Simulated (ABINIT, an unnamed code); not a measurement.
# Do two plane-wave codes agree on SnSe2 (P-3m1)?, part 2 of 2

Wanted: a cross-check of GW on SnSe2 (P-3m1) between programs and kinds of potentials.

ABINIT 10.8.3 and the unnamed code; PBE and many-body steps on it, plane waves. Known limits of the many-body steps: not at the basis limit; no spin-orbit coupling; coarse k mesh.

So far. Step 4 (ABINIT, norm-conserving, Godby-Needs plasmon pole): The gap on the mesh goes from 1.10 eV to 1.70 eV, a correction of +0.60 eV. Step 5 (unnamed code, norm-conserving, Godby-Needs plasmon pole): Against G0W0 in ABINIT (3×3×2 mesh, 237 bands, screening to 176.9 eV, Godby-Needs plasmon pole), the gap moves by −0.025 eV.

### Step 6. The unnamed code, PAW, contour deformation

This step: G0W0 on PBE, plane waves, PAW.

input.yaml

```yaml
crystal:
  lattice:
    - [3.811, 0.0, 0.0]
    - [-1.9055, 3.3004228138, 0.0]
    - [0.0, 0.0, 6.136]
  atoms:
    - { symbol: Sn, position: [0.0, 0.0, 0.0] }
    - { symbol: Se, position: [0.3333333333, 0.6666666667, 0.249] }
    - { symbol: Se, position: [0.6666666667, 0.3333333333, 0.751] }
kpoints:
  mp_grid: { grid: [3, 3, 2] }
hamiltonian:
  xc: pbe
scf:
  occupations: { method: fixed }
gw:
  n_empty_bands: 202
  ecut_chi: 176.87
  qp_bands: [v2, c2]
  qp_kpoints: [[0.0, 0.0, 0.0]]
  screening: { model: contour_deformation }
```

Run with:

```bash
dft run input.yaml --threads 8 --pin off --max-ram 14745MiB --backend cpu --events-out ev --progress --plain --runs-dir out
```

Numbers of over 12 decimals in the logs are rounded to 6 here.

The program printed:

```text
[...]
Crystal: 3 atoms, lattice volume = 77.178 Å³
Basis set: ecut = 420 eV, 1485 PW (Γ)
Bands: 28, of which v1, the nominal top of the filled ones, is band 23 counted from 1 (22 counted from 0)
Symmetry: 12 space group operations
[...]
k-points: 6 of 18
[...]
SCF iter   1: F=—  HF=-16962.885870 eV  |F-HF|=—  |Δ(HF+E_count)|=         —  Δρ=4.15e-3  dr2=1.96e-2  ethr=1.77e-3  ⟨swp⟩=5.0  Hψ=615  notcnv=0  defer=16
[...]
SCF iter   7: F=-16962.881319 eV  HF=-16962.881319 eV  |F-HF|=1.31e-8  |Δ(HF+E_count)|=   3.90e-7  Δρ=3.40e-6  dr2=7.57e-9  ethr=2.17e-10  ⟨swp⟩=8.8  Hψ=668  notcnv=0
SCF 1 converged in 7 iterations: F = -16962.881319 eV  dr2 = 7.57e-9
[...]
NSCF: frozen V_eff on 6 k-points
G₀W₀ screening: q 1/6
[... further progress lines ...]
[...]
SCF converged after 7 iterations
Free energy (F): -16962.881319 eV
[...]
Internal energy: -16962.881319 eV  (E = F + TS)
E sigma→0 (E₀):  -16962.881319 eV
Fermi energy:    8.156200 eV
[...]
--- Band table (eV; the first three rows and the last of 6) ---
  k-point 0: bands = [... 19 lower, 7.4665, 7.7781, 7.7781, 8.1562, 9.2412, 11.0934, 12.7813, 12.7813, ... 1 higher]
  k-point 1: bands = [... 19 lower, 7.3763, 7.3763, 7.9319, 7.9319, 10.5969, 11.0638, 12.5086, 12.5086, ... 1 higher]
  k-point 2: bands = [... 19 lower, 5.2985, 5.7943, 7.6057, 7.9625, 9.6758, 12.1381, 13.6624, 13.9608, ... 1 higher]
  k-point 5: bands = [... 19 lower, 3.9424, 4.4325, 7.7954, 7.7954, 10.7096, 12.8916, 12.8916, 14.3819, ... 1 higher]
--- G₀W₀: contour deformation, 7 samples at zero and on the imaginary axis and 1 off it, 18 q-points, 202 empty bands' worth ---
[...]
bands read: the sum over 225 bands ends inside a degenerate multiplet in 1 slot, whose members it reads at an even weight; the widest, k=5: bands 225 to 226 (counted from 1) at 1/2 each
[...]
0    22      7.7781   -18.0613     2.0861   -15.5435  0.7125     7.3373     7.3465  root
     0    23      8.1562   -17.9463     1.9140   -15.5799  0.7309     7.6968     7.7038  root
     0    24      9.2412   -11.1506    -3.8399   -15.1337  0.7631     9.3847     9.3843  root
     0    25     11.0934    -7.7723    -4.4446   -12.3098  0.7621    11.1866    11.1863  root
```

It took 8.1 s on 8 threads of Arm Neoverse V1, shared host; peak memory 0.8 GiB.

Numbers from this step:

```yaml
g0w0_gap_on_the_points_computed: 1.680 eV
starting_gap_on_the_mesh: 1.085 eV
z_at_the_valence_top: 0.7309
z_at_the_conduction_bottom: 0.7631
k_of_the_valence_top: 0, 0, 0
k_of_the_conduction_bottom: 0, 0, 0
gap_by_the_linearised_equation: 1.688 eV
```

Against G0W0 in ABINIT (3×3×2 mesh, 237 bands, screening to 176.9 eV, Godby-Needs plasmon pole), the gap moves by −0.020 eV.

### Step 7. The unnamed code, norm-conserving, contour deformation

This step: G0W0 on PBE, plane waves, norm-conserving pseudopotentials.

Edit input.yaml of step 6 so:

```diff
@@ -13,2 +13,3 @@
   xc: pbe
+  pseudopotentials: { kind: nc, accuracy: stringent }
 scf:
@@ -21 +22,4 @@
   screening: { model: contour_deformation }
+  pair_densities: pseudo
+basis:
+  ecutwfc: 1306.15
```

The program printed:

```text
[...]
Crystal: 3 atoms, lattice volume = 77.178 Å³
Basis set: ecut = 1306.15 eV, 8305 PW (Γ)
Bands: 42, of which v1, the nominal top of the filled ones, is band 35 counted from 1 (34 counted from 0)
Symmetry: 12 space group operations
[...]
k-points: 6 of 18
[...]
k-point 5: bands = [... 31 lower, 5.5484, 6.0397, 9.4030, 9.4030, 12.3140, 14.5013, 14.5013, 15.9875, ... 3 higher]
[...]
0    34      9.3846   -17.1577     2.1311   -14.6014  0.7127     8.9504     8.9594  root
     0    35      9.7657   -17.0960     1.9555   -14.6702  0.7312     9.2878     9.2955  root
     0    36     10.8478   -10.0795    -3.7445   -13.8810  0.7632    10.9049    10.9048  root
     0    37     12.7108    -7.0843    -4.4078   -11.5299  0.7620    12.7487    12.7486  root
[key lines of the parts left out:]
SCF converged after 8 iterations
Free energy (F): -24438.927075 eV
Fermi energy:    9.765682 eV
```

Wall time 18 s (8 threads); peak memory 1.9 GiB; 2.1 min of CPU time.

This step gave:

```
G0W0 gap on the points computed : 1.609 eV
starting gap on the mesh        : 1.082 eV
k of the valence top            : 0, 0, 0
k of the conduction bottom      : 0, 0, 0
gap by the linearised equation  : 1.617 eV
```

Against G0W0 in the unnamed code (3×3×2 mesh, 225 bands, screening to 176.87 eV, contour deformation), the gap moves by −0.071 eV.

### Step 8. Side by side

Times are wall times on the hardware named with each run, good to a factor of about two. A run's time includes the screening step that it read.

| run | mesh | bands | screening cutoff (eV) | DFT gap (eV) | gap on the mesh (eV) | direct (eV) | ε∞ used | time |
| --- | --- | --- | --- | --- | --- | --- | --- | --- |
| ABINIT, norm-conserving, Godby-Needs plasmon pole | 3×3×2 | 237 | 176.9 | 1.100 | 1.700 | 1.700 | 19.57 | - |
| unnamed code, norm-conserving, Godby-Needs plasmon pole | 3×3×2 | 237 | 176.87 | 1.082 | 1.675 | - | 19.58 | 14 s |
| unnamed code, PAW, contour deformation | 3×3×2 | 225 | 176.87 | 1.085 | 1.680 | - | 19.54 | 8.1 s |
| unnamed code, norm-conserving, contour deformation | 3×3×2 | 237 | 176.87 | 1.082 | 1.609 | - | 19.58 | 18 s |

### Step 9. What came out

- ABINIT, norm-conserving, Godby-Needs plasmon pole: 1.700 eV
- unnamed code, norm-conserving, Godby-Needs plasmon pole: 1.675 eV
- unnamed code, PAW, contour deformation: 1.680 eV
- unnamed code, norm-conserving, contour deformation: 1.609 eV
- known limits: not at the basis limit; no spin-orbit coupling; coarse k mesh

What this shows: unnamed code, norm-conserving, Godby-Needs plasmon pole lies −0.025 eV from ABINIT, norm-conserving, Godby-Needs plasmon pole; the starts differ by −0.018 eV and the shifts by −0.007 eV. The unnamed code, PAW, contour deformation lies −0.020 eV from ABINIT, norm-conserving, Godby-Needs plasmon pole; the starts differ by −0.015 eV and the shifts by −0.005 eV. The unnamed code solves the quasiparticle equation for its root while ABINIT linearises it; linearised, the unnamed code gives 1.688 eV, −0.012 eV from ABINIT. The unnamed code, norm-conserving, contour deformation lies −0.091 eV from ABINIT, norm-conserving, Godby-Needs plasmon pole; the starts differ by −0.018 eV and the shifts by −0.073 eV. The unnamed code solves the quasiparticle equation for its root while ABINIT linearises it; linearised, the unnamed code gives 1.617 eV, −0.083 eV from ABINIT. Rows with PAW differ in potentials and in the treatment of core-valence exchange; only pairs with norm-conserving files and the same frequency model test the programs themselves. The unnamed code builds its density on the GW mesh itself and its time holds the whole chain; ABINIT read a density from a denser mesh. Bands and cutoff are finite, so the gap is not at the basis limit. The miss can reach some tenths of an eV and take either sign; the mesh is an error of its own. In the G0W0 runs levels were corrected at 1 k point alone, so a gap called «on the mesh» is the least over those, and an edge elsewhere would be missed. A denser mesh or path gives a starting gap of 0.75 eV: the GW mesh misses a band edge, so its gaps are not the fundamental one. The 3×3×2 mesh is coarse for this cell (its supercell is 11 Å along the shortest edge). The RPA ε∞ on it, from the PBE start, is 16.32 and 21.22; such meshes misread the long-range screening, most where the gap is narrow. The many-body steps are scalar-relativistic: spin-orbit coupling is not in them.

[Paths, hosts, dates, memory and timing lines, banners, echoed tables and standing remarks are left out of the program output.]

[Logs are printed without paths, hosts, clocks, repeated set-up lines and the standing remarks that a program may print on its own settings, such as how far it seeks lower states.]

[Runs of the session that timed out or met a known fault of the program may be left out.]

[Hosts, paths, dates, database ids (printed as entryN), source tags and the programs' standing remarks are cut or masked in the printed files.]

[G0W0 gaps are taken among the corrected bands and points alone; a level outside them can change the order at an edge.]

[Where the unnamed code stands beside ABINIT at settings called matched, ABINIT's density can come from a denser mesh and the files from another edition; pairs whose starting gaps differed by over 0.03 eV were left out, so agreement reads better than it is.]
